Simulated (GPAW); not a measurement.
Entries from a set of simulations; values are calculated unless marked as measured.

```xyz
3
Lattice="-1.901 1.901 3.389 1.901 -1.901 3.389 1.901 1.901 -3.389" Properties=species:S:1:pos:R:3 pbc="T T T" subject="How the form of the self-energy moves the gap of BaO2 (I4/mmm)" method="DFT, LDA, plane waves, PAW (and 3 further levels or steps)" program="GPAW 26.7.0" settings_of_one_run="cutoff 600 eV, GPAW PAW setups 1.2.1 data release, 4×4×4 k-mesh, nbands 324" cost="6 runs, 8.7 min in all on 4 MPI ranks of Arm Neoverse V2, shared host (the runs of this entry)" notes="The cell and positions come from the Crystallography Open Database and are kept as given unless a step says otherwise. Limits: no spin-orbit coupling. Bands and cutoff are finite, so the gap is not at the basis limit. The miss can reach some tenths of an eV and take either sign; the mesh is an error of its own. The program warns of a poor linear fit in the extrapolation of some level, so the extrapolated values are rough." g0w0_godby_needs_plasmon_pole="3.798 eV" one_shot_hse06="4.126 eV" g0w0_extrapolated_in_the_cutoff="4.154 eV" one_shot_pbe0="4.891 eV" g0w0_full_frequency_hilbert_transform="3.835 eV" known_limits="not at the basis limit; no spin-orbit coupling"
Ba    0.000    0.000    0.000
O     0.000    0.000    2.648
O     0.000    0.000    4.130
```

[Paths, hosts, dates, memory and timing lines, banners, echoed tables and standing remarks are left out of the program output.]

[Logs are printed without paths, hosts, clocks, repeated set-up lines and the standing remarks that a program may print on its own settings, such as how far it seeks lower states.]

[Runs of the session that timed out or met a known fault of the program may be left out.]

[Hosts, paths, dates, database ids (printed as entryN), source tags and the programs' standing remarks are cut or masked in the printed files.]
